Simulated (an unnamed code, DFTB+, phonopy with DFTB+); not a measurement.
# Li2HfN2 (P-3m1): a ladder for phonons

Wanted: phonons of Li2HfN2 (P-3m1) from tight binding beside DFT.

Calculated with the unnamed code; DFT LDA, scalar-relativistic, plane waves, PAW (first level).

Report form: the programs' logs are mostly left out.

## 1. Starting point

The structure is trigonal, space group P-3m1 (No. 164). Conventional cell: a = 3.237 Å, b = 3.237 Å, c = 5.424 Å, α = 90.00°, β = 90.00°, γ = 120.00°. Li has 4 N at 2.07 to 2.15 Å and 3 Li at 2.26 Å nearest. Nearest to Hf lie 6 N at 2.22 Å. Nearest to N lie 4 Li at 2.07 to 2.15 Å and 3 Hf at 2.22 Å. Farther neighbours and most contacts between anions are not listed.

## 2. A first look

A cheap run with smearing and empty bands tells whether the crystal has a gap, which sets the smearing width and the k meshes later on.

Contents of input.yaml:

```yaml
crystal:
  lattice:
    - [3.23712095, 0.0, 0.0]
    - [-1.61856048, 2.80342898, 0.0]
    - [0.0, 0.0, 5.42359518]
  atoms:
    - { symbol: Li, position: [0.66666667, 0.33333333, 0.38278857] }
    - { symbol: Li, position: [0.33333333, 0.66666667, 0.61721143] }
    - { symbol: Hf, position: [0.0, 0.0, 0.0] }
    - { symbol: "N", position: [0.66666667, 0.33333333, 0.77938486] }
    - { symbol: "N", position: [0.33333333, 0.66666667, 0.22061514] }
kpoints:
  mp_grid: { grid: [6, 6, 4] }
hamiltonian:
  xc: lda
scf:
  occupations: { method: gaussian, width: 0.1 }
output:
  forces: true
  stress: true
  eigenvalues: true
```

Launch:

```console
> dft run input.yaml --threads 2 --pin off --max-ram 5120MiB --backend cpu --events-out ev --progress --plain --runs-dir out
```

Elapsed: 0.6 s, on 2 threads of AMD EPYC 9R45, shared host; peak memory 0.39 GiB; 0.89 s of CPU time.

Worked out from the results:

```yaml
pressure: -6.175 GPa
gap_on_the_k_mesh: 1.757 eV
volume_per_atom: 9.844 Å³
```

A gap of 1.8 eV opens on this mesh, so the crystal is taken as an insulator; the start stands at -6.2 GPa.

## 3. Relaxing the cell and atoms

Harmonic phonons need atoms free of forces, and the cell at zero pressure is wanted, so the reference level first brings cell and atoms to rest.

input.yaml, the sections that differ from step 2:

```yaml
kpoints:
  mp_grid: { grid: [9, 9, 6] }
scf:
  occupations: { method: gaussian, width: 0.02 }
relax:
  adjacent_minimum: "off"
  f_tol: 0.005
  max_steps: 80
  cell: { stress_tol: 0.05 }
# crystal, hamiltonian, output: as in step 2
```

It took 7 s on 2 threads; peak memory 0.47 GiB.

Relaxation path:

```csv
step,energy less that of the first step (eV),largest force component (eV/Å),pressure (GPa),volume (Å³)
1,0.0000,0.0907,-6.20,49.22
2,-0.0374,0.2306,-0.23,47.68
3,-0.0417,0.0314,-0.02,47.40
4,-0.0424,0.0487,-0.03,47.36
5,-0.0427,0.0212,-0.02,47.35
6,-0.0429,0.0002,0.00,47.33
7*,-0.0372,0.0008,-0.17,47.33
8,-0.0374,0.0006,0.00,47.27
9*,-0.0372,0.0007,-0.01,47.27
```

Relaxation steps marked * repeat the geometry before them on a plane-wave basis chosen anew for their cell, so energy and pressure can jump there.

The run keeps the 12 symmetry operations that it works with, so distortions that break them were not tested.

```csv
"conventional cell, symmetrised",before,after,change
a (Å),3.237,3.199,-1.2 %
b (Å),3.237,3.199,-1.2 %
c (Å),5.424,5.335,-1.6 %
volume (Å³/atom),9.84,9.45,-4.0 %
```

The atoms that moved most (Å, as changes of fractional coordinates times the final cell):

```csv
atom,dx,dy,dz,length
N4,0.000,0.000,-0.015,0.015
N5,0.000,0.000,0.015,0.015
```

The relaxed structure:

```
Li Hf N
1.0
     3.19876    0.00000    0.00000
    -1.59938    2.77021    0.00000
     0.00000    0.00000    5.33480
Li Hf N
2 1 2
Cartesian
  1.5994 0.9234 2.0457
  0.0000 1.8468 3.2891
  0.0000 0.0000 0.0000
  1.5994 0.9234 4.1428
  0.0000 1.8468 1.1920
```

Worked out from the results:

```
pressure          : -0.006760 GPa
gap on the k-mesh : 1.770 eV
volume per atom   : 9.455 Å³
```

## 4. Tight relaxation

Linear response wants forces and stress near zero, so the relaxation is tightened. Mesh or smearing change with it, which can move the cell a little.

Contents of input.yaml:

```yaml
crystal:
  lattice:
    - [3.1987609208, 2.9e-09, 0.0]
    - [-1.5993804629, 2.7702082166, 0.0]
    - [0.0, 0.0, 5.3347999559]
  atoms:
    - { symbol: Li, position: [0.6666666667, 0.3333333333, 0.3834555843] }
    - { symbol: Li, position: [0.3333333333, 0.6666666667, 0.6165444157] }
    - { symbol: Hf, position: [0.0, 0.0, 0.0] }
    - { symbol: "N", position: [0.6666666667, 0.3333333333, 0.7765702339] }
    - { symbol: "N", position: [0.3333333333, 0.6666666667, 0.2234297661] }
kpoints:
  mp_grid: { grid: [9, 9, 6] }
hamiltonian:
  xc: lda
scf:
  occupations: { method: fixed }
output:
  forces: true
  stress: true
  eigenvalues: true
relax:
  adjacent_minimum: "off"
  f_tol: 0.001
  max_steps: 60
  cell: { stress_tol: 0.01 }
```

The job ended after 1.8 s (2 threads; peak memory 0.43 GiB; 3.3 s of CPU time).

Little changed from the start: no atom moved by 0.005 Å and no cell edge by 0.1 %.

The pressure is down to 0.007 GPa, small enough for phonons.

## 5. Reference phonons by linear response

Linear response needs no supercell and no finite shift, so it serves as the reference. The response to a field is asked too, for the Born charges and infrared strengths. Its interpolated bands hold the LO-TO term, so only solved modes are compared with the displaced cells.

input.yaml, the sections that differ from step 4:

```yaml
output:
  eigenvalues: true
phonons:
  method: dfpt
  dielectric: true
  rigid_motions: translations
  qmesh: [3, 3, 2]
  temperatures: { t_max: 1000, t_step: 50 }
  qpath:
    path:
      - [[0.0, 0.0, 0.0], [0.5, 0.0, 0.0], [0.33333333, 0.33333333, 0.0], [0.0, 0.0, 0.0], [0.0, 0.0, 0.5], [0.5, 0.0, 0.5], [0.33333333, 0.33333333, 0.5], [0.0, 0.0, 0.5]]
      - [[0.5, 0.0, 0.5], [0.5, 0.0, 0.0]]
      - [[0.33333333, 0.33333333, 0.5], [0.33333333, 0.33333333, 0.0]]
    npoints: 12
# crystal, kpoints, hamiltonian, scf: as in step 4
# relax: removed
```

The job ended after 3.6 min (2 threads; peak memory 1.3 GiB; 7 min of CPU time).

Numbers from this step:

| Item | Value |
| --- | --- |
| sum-rule residual before enforcement | 1.33e-4 eV/Å² |
| miss of the charge sum rule | 0.005304 e |
| estimated error of the dielectric tensor | 0.02766 |
| estimated error of the Born charges | 0.04787 e |
| lowest frequency on the path | 0 cm⁻¹ |
| share of modes beyond 3i cm⁻¹ on the dense interpolated mesh | 0 |
| mean frequency | 425.8 cm⁻¹ |
| Debye temperature (second moment) | 853 K |
| logarithmic mean frequency | 372.8 cm⁻¹ |
| highest optical zone-centre mode (no LO-TO term) | 659.5 cm⁻¹ |
| lowest optical zone-centre mode | 208.3 cm⁻¹ |
| mean high-frequency dielectric constant | 7.283 |
| largest Born charge in size (third of the trace) | 4.901 e |
| mean static dielectric constant | 30.64 |

Frequencies (cm⁻¹) at each irreducible wavevector; negative means imaginary. Frequencies by wavevector:

```csv
q (fractions),star,mode 1,mode 2,mode 3,mode 4,mode 13,mode 14,mode 15
0 0 0,1,0,0,0,208.3,567.6,567.6,659.5
0 0 -0.5,1,68.65,68.65,113.7,291.5,554.3,640.7,718.4
0 0.3333 0,6,110,111.5,200.2,308,591.1,603.8,681.1
0 0.3333 -0.5,6,105.8,106.5,193.3,328.2,565.8,628.4,679.9
0.3333 0.3333 0,2,85.72,192.1,192.1,367.5,593.9,593.9,635
0.3333 0.3333 -0.5,2,104.7,195.7,195.7,359.9,599.1,599.1,630.1
```

No LO-TO term; unit eigenvectors of the mass-weighted matrix. The modes at Γ (shares of kinetic energy by element, %):

```csv
mode,frequency (cm⁻¹),Li %,Hf %,N %
1,0.0,6,81,13
2,0.0,6,81,13
3,0.0,6,81,13
4,208.3,28,19,53
5,208.3,28,19,53
6,434.2,1,15,85
7,441.0,43,0,57
8,441.0,43,0,57
9,475.6,66,0,34
10,475.6,66,0,34
11,519.0,93,4,3
12,552.2,76,0,24
13,567.6,57,0,43
14,567.6,57,0,43
15,659.5,24,0,76
```

Displacements in mode 5 (208.3 cm⁻¹), the largest set to 1:
```
Li1 -0.15  1.00  0.00
Li2 -0.15  1.00  0.00
Hf3  0.03 -0.23  0.00
N4  -0.14  0.97  0.00
N5  -0.14  0.97  0.00
```

Displacements in mode 8 (441.0 cm⁻¹), the largest set to 1:
```
Li1  0.00  1.00  0.00
Li2  0.00 -1.00  0.00
Hf3  0.00  0.00  0.00
N4   0.00 -0.82  0.00
N5   0.00  0.82  0.00
```

Transverse modes. Lines of the infrared spectrum (strongest = 100):

```csv
position (cm⁻¹),label,"IR intensity ((D/Å)²/amu), degenerate modes summed, relative"
208,Eu,84
434,A2u,30
441,Eg,0.0
476,Eu,100
519,A2u,22
552,A1g,0.0
568,Eg,0.0
660,A1g,0.0
```

The lowest mode on the 3×3×2 mesh, acoustic ones at Γ apart, lies at 69 cm⁻¹.

## 6. Relaxing the atoms, DFTB+ GFN1-xTB

The cell is kept, and the atoms are brought to rest at this level, so that the force constants belong to its own geometry. Extended tight binding keeps a minimal basis and fitted matrix elements, to save cost against DFT; its parameters were fitted to molecules.

This step: GFN1-xTB tight binding, periodic (DFTB+ 25.1).

Contents of relax.py:

```python
import os
import numpy as np
from ase.io import read, write
from ase.units import Rydberg
from ase.calculators.dftb import Dftb
from ase.constraints import FixSymmetry
from ase.optimize import BFGS

def calculator(label):
    return Dftb(label=label, directory=label, kpts={'size': (9, 9, 6), 'gamma': True}, Hamiltonian_='xTB', Hamiltonian_Method='GFN1-xTB', Hamiltonian_SCCTolerance=1e-8, Hamiltonian_MaxSCCIterations=200, Hamiltonian_Filling='Fermi { Temperature [K] = 300 }', Hamiltonian_Mixer='Broyden { MixingParameter = 0.1 }')

atoms = read('POSCAR')
atoms.set_constraint(FixSymmetry(atoms))
atoms.calc = calculator('relax')
opt = BFGS(atoms, trajectory='relax.traj')
if not opt.run(fmax=0.002, steps=60):
    raise RuntimeError('relaxation not converged')
print('cell', atoms.cell.cellpar().round(4), 'volume per atom', round(atoms.get_volume() / len(atoms), 4))
atoms.set_constraint()
if not os.environ.get('OMPI_COMM_WORLD_RANK', '0').strip('0'):
    write('POSCAR_relaxed', atoms, format='vasp', direct=True, parallel=False)
```

Contents of POSCAR:

```
Li Hf N 
 1.0000000000000000
     3.1987609208024810    0.0000000028933756    0.0000000000000000
    -1.5993804629069772    2.7702082166011635    0.0000000000000000
     0.0000000000000000    0.0000000000000000    5.3347999559000003
 Li  Hf  N  
   2   1   2
Direct
  0.6666666666666666  0.3333333333333333  0.3834555842999999
  0.3333333333333333  0.6666666666666666  0.6165444157000000
  0.0000000000000000  0.0000000000000000  0.0000000000000000
  0.6666666666666666  0.3333333333333333  0.7765702339000000
  0.3333333333333333  0.6666666666666666  0.2234297661000000
```

Launch:

```console
> OMP_NUM_THREADS=2 python relax.py
```

The run was cut off at its time limit.

The time allotted to this level ran out, so this level gives no phonons.

## 7. The level's own cell, DFTB+ GFN1-xTB

A level has its own equilibrium cell, which is sought here; levels that aren't relaxed below take the first one's cell. 

Edit relax.py of step 6 so:

```diff
@@ -7,2 +7,3 @@
 from ase.optimize import BFGS
+from ase.filters import FrechetCellFilter
 
@@ -14,3 +15,3 @@
 atoms.calc = calculator('relax')
-opt = BFGS(atoms, trajectory='relax.traj')
+opt = BFGS(FrechetCellFilter(atoms), trajectory='relax.traj')
 if not opt.run(fmax=0.002, steps=60):
```

POSCAR is that of step 6.

Launch:

```console
> OMP_NUM_THREADS=2 python relax.py
```

The run was cut off at its time limit.

The time allotted to this level ran out, so this level gives no phonons.

## 8. Relaxing the atoms, DFTB+ GFN2-xTB

This step: GFN2-xTB tight binding, periodic (DFTB+ 25.1).

Contents of relax.py:

```python
import os
import numpy as np
from ase.io import read, write
from ase.units import Rydberg
from ase.calculators.dftb import Dftb
from ase.constraints import FixSymmetry
from ase.optimize import BFGS

def calculator(label):
    return Dftb(label=label, directory=label, kpts={'size': (9, 9, 6), 'gamma': True}, Hamiltonian_='xTB', Hamiltonian_Method='GFN2-xTB', Hamiltonian_SCCTolerance=1e-8, Hamiltonian_MaxSCCIterations=200, Hamiltonian_Filling='Fermi { Temperature [K] = 300 }', Hamiltonian_Mixer='Broyden { MixingParameter = 0.1 }')

atoms = read('POSCAR')
atoms.set_constraint(FixSymmetry(atoms))
atoms.calc = calculator('relax')
opt = BFGS(atoms, trajectory='relax.traj')
if not opt.run(fmax=0.002, steps=60):
    raise RuntimeError('relaxation not converged')
print('cell', atoms.cell.cellpar().round(4), 'volume per atom', round(atoms.get_volume() / len(atoms), 4))
atoms.set_constraint()
if not os.environ.get('OMPI_COMM_WORLD_RANK', '0').strip('0'):
    write('POSCAR_relaxed', atoms, format='vasp', direct=True, parallel=False)
```

POSCAR is that of step 7.

Launch:

```console
> OMP_NUM_THREADS=2 python relax.py
```

The run was cut off at its time limit.

The time allotted to this level ran out, so this level gives no phonons.

## 9. Atoms to rest in the given cell, DFTB+ IPEA1-xTB

This step: IPEA1-xTB tight binding, periodic (DFTB+ 25.1).

Edit relax.py of step 8 so:

```diff
@@ -9,3 +9,3 @@
 def calculator(label):
-    return Dftb(label=label, directory=label, kpts={'size': (9, 9, 6), 'gamma': True}, Hamiltonian_='xTB', Hamiltonian_Method='GFN2-xTB', Hamiltonian_SCCTolerance=1e-8, Hamiltonian_MaxSCCIterations=200, Hamiltonian_Filling='Fermi { Temperature [K] = 300 }', Hamiltonian_Mixer='Broyden { MixingParameter = 0.1 }')
+    return Dftb(label=label, directory=label, kpts={'size': (9, 9, 6), 'gamma': True}, Hamiltonian_='xTB', Hamiltonian_Method='IPEA1-xTB', Hamiltonian_SCCTolerance=1e-8, Hamiltonian_MaxSCCIterations=200, Hamiltonian_Filling='Fermi { Temperature [K] = 300 }', Hamiltonian_Mixer='Broyden { MixingParameter = 0.1 }')
```

POSCAR is that of step 8.

Launch:

```console
> OMP_NUM_THREADS=2 python relax.py
```

Step by step:

```csv
step,energy less that of the first step (eV),largest force (eV/Å)
1,0.0000,0.3236
2,-0.0034,0.2777
3,-0.0122,0.0536
4,-0.0123,0.0474
5,-0.0125,0.0006
```

The atoms that moved most (Å):

```csv
atom,dx,dy,dz,length
N4,0.000,0.000,-0.034,0.034
N5,0.000,0.000,0.034,0.034
Li1,0.000,0.000,0.009,0.009
Li2,0.000,0.000,-0.009,0.009
```

Final coordinates:

```cif
data_structure
_symmetry_space_group_name_H-M 'P 1'
_symmetry_Int_Tables_number 1
_cell_length_a 3.1988
_cell_length_b 3.1988
_cell_length_c 5.3348
_cell_angle_alpha 90.000
_cell_angle_beta 90.000
_cell_angle_gamma 120.000
_cell_volume 47.27
loop_
_atom_site_label
_atom_site_type_symbol
_atom_site_fract_x
_atom_site_fract_y
_atom_site_fract_z
_atom_site_occupancy
Li1 Li 0.66667 0.33333 0.38514 1
Li2 Li 0.33333 0.66667 0.61486 1
Hf3 Hf 0.00000 0.00000 0.00000 1
N4 N 0.66667 0.33333 0.77013 1
N5 N 0.33333 0.66667 0.22987 1
```

The free energy falls by 2.5 meV an atom, and the optimiser's largest gradient ends at 6.3e-4 eV/Å.

## 10. Forces on displaced supercells, DFTB+ IPEA1-xTB

Moving one atom of a 3×3×2 supercell by 0.02 Å and reading all forces gives a row of force constants; symmetry keeps the number of cells small.

Contents of forces.py:

```python
import os
import numpy as np
from ase.io import read, write
from ase.units import Rydberg
from ase.calculators.dftb import Dftb
from glob import glob

def calculator(label):
    return Dftb(label=label, directory=label, kpts={'size': (3, 3, 3), 'gamma': True}, Hamiltonian_='xTB', Hamiltonian_Method='IPEA1-xTB', Hamiltonian_SCCTolerance=1e-8, Hamiltonian_MaxSCCIterations=200, Hamiltonian_Filling='Fermi { Temperature [K] = 300 }', Hamiltonian_Mixer='Broyden { MixingParameter = 0.1 }')

forces = []
for name in sorted(glob('POSCAR-*')):
    atoms = read(name, format='vasp')
    atoms.calc = calculator(name.replace('POSCAR', 'disp'))
    forces.append(atoms.get_forces())
    print(name, 'energy', round(atoms.get_potential_energy(), 6), 'eV  largest force', round(float(abs(forces[-1]).max()), 5), 'eV/A', flush=True)
np.save('forces.npy', np.array(forces))
```

Contents of POSCAR:

```
Li Hf N 
 1.0000000000000000
     3.1987608999813082    0.0000000000000000    0.0000000000000000
    -1.5993804749906537    2.7702081855824296    0.0000000000000000
     0.0000000000000000    0.0000000000000000    5.3348000000000004
 Li  Hf  N  
   2   1   2
Direct
  0.6666666666666666  0.3333333333333333  0.3851417000000000
  0.3333333333333333  0.6666666666666666  0.6148583000000000
  0.0000000000000000  0.0000000000000000  0.0000000000000000
  0.6666666666666666  0.3333333333333333  0.7701287999999999
  0.3333333333333333  0.6666666666666666  0.2298712000000000
```

Contents of displace.py:

```python
import phonopy
from phonopy.interface.calculator import read_crystal_structure, write_supercells_with_displacements
cell, info = read_crystal_structure('POSCAR', interface_mode='vasp')
ph = phonopy.Phonopy(cell, supercell_matrix=[3, 3, 2], primitive_matrix='P')
ph.generate_displacements(distance=0.02)
write_supercells_with_displacements('vasp', ph.supercell, ph.supercells_with_displacements)
ph.save('phonopy_disp.yaml')
print(len(ph.supercells_with_displacements), 'displaced supercells of', len(ph.supercell), 'atoms')
```

Launch:

```console
> python displace.py
> OMP_NUM_THREADS=2 python forces.py
```

The largest force components lie between 0.099 and 0.22 eV/Å.

(Continued in part 2 of 2.)

[Host names and launcher messages were left out of these logs when they were recorded.]

[Logs are printed without paths, hosts, clocks, repeated set-up lines and the standing remarks that a program may print on its own settings, such as how far it seeks lower states.]

[Hosts, paths, dates, database ids (printed as entryN), source tags and the programs' standing remarks are cut or masked in the printed files.]
